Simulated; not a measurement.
## MgF2 (P4_2/mnm):Li_i (void), thermodynamic levels from a 72-atom cell

Wanted: the transition levels of a interstitial in MgF2 (P4_2/mnm), from a cell of 72 host atoms with 1 Li put in.

Program: an electronic-structure code. Level of theory: place-levels on PBEsol runs: charge-transition levels and formation energies with image-charge correction and potential alignment at the atomic sites; PAW set soft_1. Results are calculated unless marked as measured.

**1. Set-up**

The cell holds 73 atoms: 24 Mg, 48 F and 1 Li. Its edges and angles: a = 9.279 Å, b = 9.279 Å, c = 9.191 Å, α = 90.0°, β = 90.0°, γ = 90.0°. It derives from MgF2 (space group P4_2/mnm). Nearest the centre at fractional (0.000, 0.250, 0.250): Li73 at 0.00 Å, F6 at 1.84 Å, F45 at 1.84 Å, F40 at 1.84 Å, F11 at 1.84 Å, Mg26 at 2.44 Å, Mg8 at 2.44 Å, Mg37 at 2.44 Å.

Known beforehand: the electronic dielectric constant, (2.03, 2.03, 2.06), and the static one, (5.73, 5.73, 4.84), from a response run on this crystal (DFPT, PBEsol) at that run's own cell.

The cell's shortest repeat is 9.2 Å.

**2. Charge states**

A transition level is the Fermi level at which two charge states cost the same, so each charge needs its own total energy, at its own relaxed structure.

Random displacements of about 0.05 Å break the site symmetry at the start, so that the relaxation can reach a distorted minimum if there is one. Forces are taken at one point at (¼, ¼, ¼). The cell holds 1 electron fewer than the neutral one, with a uniform background that keeps it neutral on the whole.

The sampling was tested on the host first: at the k-points planned (1x1x1 shifted 0.25 0.25 0.25) its energy lies 0.000 eV an atom from the dense-mesh value, under the bound of 0.02 eV set for this test; that bounds the host's error, not the defect's.

One of the inputs; charge, spin and start change from state to state.

Contents of qp1.relax/input.yaml:

```yaml
crystal:
  lattice:
    - [9.27873723, 0.0, 0.0]
    - [0.0, 9.27873723, 0.0]
    - [0.0, 0.0, 9.19092355]
  atoms:
    - { symbol: Mg, position: [0.25, 0.25, 0.16666667] }
    - { symbol: Mg, position: [0.0, 0.0, 0.0] }
[... 2 atom lines left out ...]
    - { symbol: F, position: [0.15173131, 0.15173131, 0.0] }
    - { symbol: F, position: [0.09826869, 0.40173131, 0.16666667] }
    - { symbol: Mg, position: [0.25, 0.25, 0.5] }
    - { symbol: Mg, position: [0.0, 0.0, 0.33333333] }
    - { symbol: F, position: [0.34826869, 0.34826869, 0.33333333] }
[... 1 atom line left out ...]
    - { symbol: F, position: [0.15173131, 0.15173131, 0.33333333] }
    - { symbol: F, position: [0.09826869, 0.40173131, 0.5] }
[... 7 atom lines left out ...]
    - { symbol: Mg, position: [0.0, 0.5, 0.0] }
[... 5 atom lines left out ...]
    - { symbol: Mg, position: [0.0, 0.5, 0.33333333] }
[... 10 atom lines left out ...]
    - { symbol: Mg, position: [0.75, 0.25, 0.16666667] }
[... 1 atom line left out ...]
    - { symbol: F, position: [0.84826869, 0.34826869, 0.0] }
    - { symbol: F, position: [0.90173131, 0.09826869, 0.16666667] }
[... 2 atom lines left out ...]
    - { symbol: Mg, position: [0.75, 0.25, 0.5] }
[... 1 atom line left out ...]
    - { symbol: F, position: [0.84826869, 0.34826869, 0.33333333] }
    - { symbol: F, position: [0.90173131, 0.09826869, 0.5] }
    - { symbol: F, position: [0.65173131, 0.15173131, 0.33333333] }
[... 10 atom lines left out ...]
    - { symbol: F, position: [0.90173131, 0.59826869, 0.16666667] }
[... 14 atom lines left out ...]
    - { symbol: Li, position: [0.0, 0.25, 0.25] }
  host:
    repeats: [2, 2, 3]
    atoms:
      - { symbol: Mg, position: [0.5, 0.5, 0.5] }
      - { symbol: Mg, position: [0.0, 0.0, 0.0] }
      - { symbol: F, position: [0.69653738, 0.69653738, 0.0] }
      - { symbol: F, position: [0.80346262, 0.19653738, 0.5] }
      - { symbol: F, position: [0.30346262, 0.30346262, 0.0] }
      - { symbol: F, position: [0.19653738, 0.80346262, 0.5] }
total_charge: 1
basis:
  ecutwfc: 420
  xc_grid: 2
hamiltonian:
  xc: pbesol
  pseudopotentials: { kind: paw, paw: { folder: soft_1 }, xc_functional: pbe }
kpoints:
  mp_grid: { grid: [1, 1, 1], shift: [0.25, 0.25, 0.25] }
scf:
  occupations: { method: fixed }
  max_iter: 100
output:
  forces: true
  charged_corrections:
    epsilon: [2.03, 2.03, 2.06]
    static_epsilon: [5.73, 5.73, 4.84]
    defect_position: [0.0, 0.25, 0.25]
relax:
  f_tol: 0.02
  max_steps: 80
  random_displacement: { amplitude: 0.05, seed: 8358 }
checkpoint:
  write: "../qp1.relax.run"
  compress: false
  write_wavefunctions: true
  write_every: 100000
```

Launch:

```bash
> dft run input.yaml --threads 4 --pin off --max-ram 7536MiB --backend cpu --events-out ev --progress --plain --runs-dir out
```

The relaxed structure is kept and the sampling changed to a 2×2×2 shifted mesh.

The run of this state that the levels use, under PBEsol:

Contents of qp1.point/input.yaml:

```yaml
crystal:
  checkpoint: "../qp1.relax.run"
  host: checkpoint
total_charge: 1
basis:
  ecutwfc: 420
  xc_grid: 2
hamiltonian:
  xc: pbesol
  pseudopotentials: { kind: paw, paw: { folder: soft_1 }, xc_functional: pbe }
kpoints:
  mp_grid: { grid: [2, 2, 2], shift: [0.5, 0.5, 0.5] }
scf:
  occupations: { method: fermi_dirac, width: 0.01 }
  max_iter: 100
output:
  forces: true
  eigenvalues: true
  charged_corrections:
    epsilon: [2.03, 2.03, 2.06]
    static_epsilon: [5.73, 5.73, 4.84]
    defect_position: [0.0, 0.25, 0.25]
  eigenstates: { localisation: true }
  populations: true
  band_densities: [{ bands: [v1, v1] }, { bands: [c1, c1] }]
  write_density: true
  write_potential: true
  volumetric_format: npy
  elf: true
checkpoint:
  read: "../qp1.relax.run"
  write: "../qp1.point.run"
  compress: false
  write_wavefunctions: false
  write_every: 100000
```

Relaxations under PBEsol at one point at (¼, ¼, ¼); times on 4 threads of Arm Neoverse V1, shared host:

```tsv
charge	moment (μB)	occupations	outcome	steps	largest displacement against the far atoms (Å)	time
0	1	fixed	converged	9	0.77	3.7 min
+1	0	fixed	converged	10	0.77	2.1 min
```

Single points under PBEsol at a 2×2×2 shifted mesh; times on 4 threads of Arm Neoverse V1, shared host:

```tsv
charge	moment (μB)	occupations	outcome	time
0	1	fermi-dirac	converged	3.1 min
+1	0	fermi-dirac	converged	83 s
```

Distances (Å) from Li73 to the nearest atoms after relaxation with PBEsol:

```tsv
charge	moment (μB)	1.	2.	3.	4.	5.	6.
0	1	F 1.80	F 1.80	F 2.05	F 2.05	F 2.06	F 2.06
+1	0	F 1.79	F 1.79	F 2.06	F 2.06	F 2.06	F 2.06
```

**3. place-levels, PBEsol**

A charged cell interacts with its images and the background, and its potential has another zero than the host's. place-levels removes the first by a point-charge model, screened by the static dielectric constant since the ions have relaxed around the charge, and the second by comparing potentials at atoms far from the defect.

The host is a run of the defect-free crystal in the same cutoffs, grids and k-points, so that basis and sampling errors cancel in part in the differences. Its band edges come from a run of the primitive cell that searches the zone for them. The host is run in a cell of 18 atoms on a matching mesh. Chemical potentials are energies per atom of Li (bcc), run with the same functional and cutoff.

Contents of levels.point.yaml:

```yaml
host:
  run: host.point.run
  levels_from: { run: edges.point.run }
states: [q0_M1.point.run, qp1.point.run]
geometry_from:
  q0_M1.point.run: q0_M1.relax.run
  qp1.point.run: qp1.relax.run
  host.point.run: host.relax.run
chemical_potentials:
  Li:
    energy: -202.997011
    dataset: <sha256 of the dataset>
epsilon: [2.03, 2.03, 2.06]
static_epsilon: [5.73, 5.73, 4.84]
vertical:
  - { from: qp1.point.run, to: qp1.point_neutral.run }
```

Launch:

```bash
> dft place-levels levels.point.yaml -- --threads 4 --pin off --max-ram 7536MiB
```

Numbers of over 12 decimals in the logs are rounded to 6 here.

Output:

```text
[... repeated set-up lines and file paths are left out, and long positions are rounded to six places ...]
(+1/0) 6.935 eV above the valence edge (+7.024 eV without the band-filling correction), in the conduction band
formation energy of charge +1: -5.079 eV with the Fermi level at the valence edge
formation energy of charge 0: +1.856 eV with the Fermi level at the valence edge
vertical +1 to 0: no energy, since no alignment is typed
  the change from vertical[0].from (qp1.point.run) to vertical[0].to (qp1.point_neutral.run): by its potential at epsilon [2.03, 2.03, 2.06] it stands at 0.001 0.249 0.335, with an rms radius of about 6.5 Å (3.4 4.0 3.7 Å across the planes of the cell's [...]
  edges by pbesol of host.levels_from (edges.point.run), its mesh sampled to repeats of 27.57 Å (the valence edge +0.099 eV and the conduction edge -0.585 eV from those of the host's own run), gap 6.887 eV; the host is sampled to repeats of 26.12 Å
  the defect's cells are sampled to repeats of 26.12 Å, like sampling
  charge +1: -84641.0526 eV with its correction of +0.470 eV, at epsilon [5.73, 5.73, 4.84], aligned at sites: +0.0631 eV, mean over 36 atomic sites at or beyond 4.60 Å from the defect at [0.0000, 0.2500, 0.2500], with -0.000000 for the charge's moments and [...]
  charge 0: +0.000 eV for its dipole among its images, +0.004 omitted
  of states[1] (qp1.point.run): it parts from the run at its places by a charge that spreads by about 4 Å along one vector (1.6 Å or more is wide), by its potential at epsilon [2.03, 2.03, 2.06], taken for that of held ions (one typed too small widens it), [...]
  of states[0] (q0_M1.point.run): a band-filling correction moves a carrier to the host's band edge, which changes its energy by -0.089 eV; its displacements don't fall off away from the defect: farther atoms stand 0.034 Å off the host's places. [...]
  of vertical[0].from (qp1.point.run): its displacements don't fall off away from the defect: farther atoms stand 0.033 Å off the host's places. [...]
  of vertical[0].to (qp1.point_neutral.run): its displacements don't fall off away from the defect: farther atoms stand 0.033 Å off the host's places. [...]
```

It took 0.26 s on 4 threads of Arm Neoverse V1, shared host.

Levels between the charges placed, in eV above the valence top:

```tsv
	gap (eV)	(+1/0)
PBEsol	6.89	6.93
```

Corrections by state:

```tsv
charge	moment (μB)	image terms and alignment (eV)	band filling (eV)	ε used	over the lowest of its charge, as the program ranks them, band filling apart (eV)
+1	0.0	0.470	-	principal values (4.84, 5.73, 5.73)	0.000
0	1.0	0.000	-0.089	-	0.000
```

The charged structures listed were also run neutral, and place-levels reads from each pair, by the potential or the spins, how wide the charge is by which they differ; that can be the carrier of either run.

```tsv
charge	rms radius (Å)	spread where it is widest against the cell (Å)	wide from (Å)	reading
+1	6.5	3.97	1.61	wide
```

The neutral runs of these pairs need not share the spin of the lowest neutral state, and very wide values only mean spread over the cell.

From the program's caveats on the states, each cut to its opening words:

- charge +1: it parts from the run at its places by a charge that spreads by about 4 Å along one vector (1.6 Å or more is wide), by its potential at epsilon [2.03, 2.03, [...]
- charge +1: its displacements don't fall off away from the defect: farther atoms stand 0.033 Å off the host's places
- charge 0 (1 μB): a band-filling correction moves a carrier to the host's band edge, which changes its energy by -0.089 eV
- charge 0 (1 μB): its displacements don't fall off away from the defect: farther atoms stand 0.034 Å off the host's places
- charge 0 (1 μB): flagged: stability check not made

The host's formation energy from the elements is -3.531 eV per atom; it sets how far the chemical potentials can move.

Formation energies (eV), F-rich (Δμ(F) = 0.00 eV, Δμ(Mg) = -10.59 eV, Δμ(Li) = 0.00 eV):

```tsv
charge	Fermi level at the valence top	at the conduction bottom
+1	-5.08	1.81
0	1.86	1.86
```

Formation energies (eV), Mg-rich (Δμ(Mg) = 0.00 eV, Δμ(F) = -5.30 eV, Δμ(Li) = 0.00 eV):

```tsv
charge	Fermi level at the valence top	at the conduction bottom
+1	-5.08	1.81
0	1.86	1.86
```

**4. Effect of the sampling**

The relaxations' own energies give the levels at their sampling, for comparison.

Contents of levels.relax_mesh.yaml:

```yaml
host:
  run: host.relax.run
  levels_from: { run: edges.relax.run }
states: [q0_M1.relax.run, qp1.relax.run]
chemical_potentials:
  Li:
    energy: -202.997011
    dataset: <sha256 of the dataset>
```

Launch:

```bash
> dft place-levels levels.relax_mesh.yaml -- --threads 4 --pin off --max-ram 7536MiB
```

Output:

```text
[...]
formation energy of charge +1: -5.079 eV with the Fermi level at the valence edge
formation energy of charge 0: +1.857 eV with the Fermi level at the valence edge
  edges by pbesol of host.levels_from (edges.relax.run), its mesh sampled to repeats of 27.57 Å (the valence edge +0.099 eV and the conduction edge -0.585 eV from those of the host's own run), gap 6.887 eV; the host is sampled to repeats of 13.06 Å
[... the lines on each state left out ...]
```

Elapsed: 0.12 s, on 4 threads.

Levels between neighbouring charges, in eV above the valence top:

```tsv
	gap (eV)	(+1/0)
one point at (¼, ¼, ¼)	6.89	6.94
a 2×2×2 shifted mesh	6.89	6.93
```

Going from one point at (¼, ¼, ¼) to a 2×2×2 shifted mesh moves formation energies against the elements by up to 0.00 eV; band-filling terms, which differ between samplings, are in these energies.

**5. Outcome**

| Item | Value |
| --- | --- |
| gap of the host | 6.89 eV (PBEsol) |
| level (plus 1/0) | 6.93 eV above the valence top, past the conduction bottom (7.02 eV above the valence top without the band-filling term) |
| lowest of the charges placed, just above the valence top (0.02 eV) | +1 |
| lowest of the charges placed, just below the conduction bottom (0.02 eV) | +1 |
| lowest formation energy at mid-gap of the charges run, F-rich | -1.63 eV |
| lowest formation energy at mid-gap of the charges run, Mg-rich | -1.63 eV |

Of the charges placed (0 and +1), +1 is the lowest from 0.02 eV above the valence top to 0.02 eV below the conduction bottom, a gap of 6.89 eV. Charges above +1 and below 0 were not placed, so these runs say nothing of levels that involve them. States placed: +1 at 0 μB; 0 at 1 μB. Other spin states or structures, where not listed, weren't placed. The program finds carriers beyond a band edge of the host and adds a band-filling term at charge 0 (-0.09 eV); steps to such a charge show no bound level, and a defect level inside a band would be read the same way. Li is taken at its element; compounds, which aren't counted here, bound the chemical potentials and would shift these formation energies. Going from one point at (¼, ¼, ¼) to a 2×2×2 shifted mesh moves formation energies against the elements by up to 0.00 eV; band-filling terms, which differ between samplings, are in these energies. Keep in mind: PBEsol makes the gap too small and tends to spread out bound carriers; where a gas molecule sets a chemical potential or the host's formation energy, its binding is uncorrected.

[Logs are printed without paths, hosts, clocks, repeated set-up lines and the standing remarks that a program may print on its own settings, such as how far it seeks lower states.]

[Hosts, paths, dates, database ids (printed as entryN), source tags and the programs' standing remarks are cut or masked in the printed files.]

[Where a table of states has a column of steps, it counts the stored structures, which are thinned; the runs took as many ionic steps or more.]

[A defect's name tells the site on which it was built; relaxed atoms can leave that site.]

[For some hosts the program warned that the k-mesh of the response run may be too coarse for force constants and the static dielectric constant; such warnings are not shown here.]
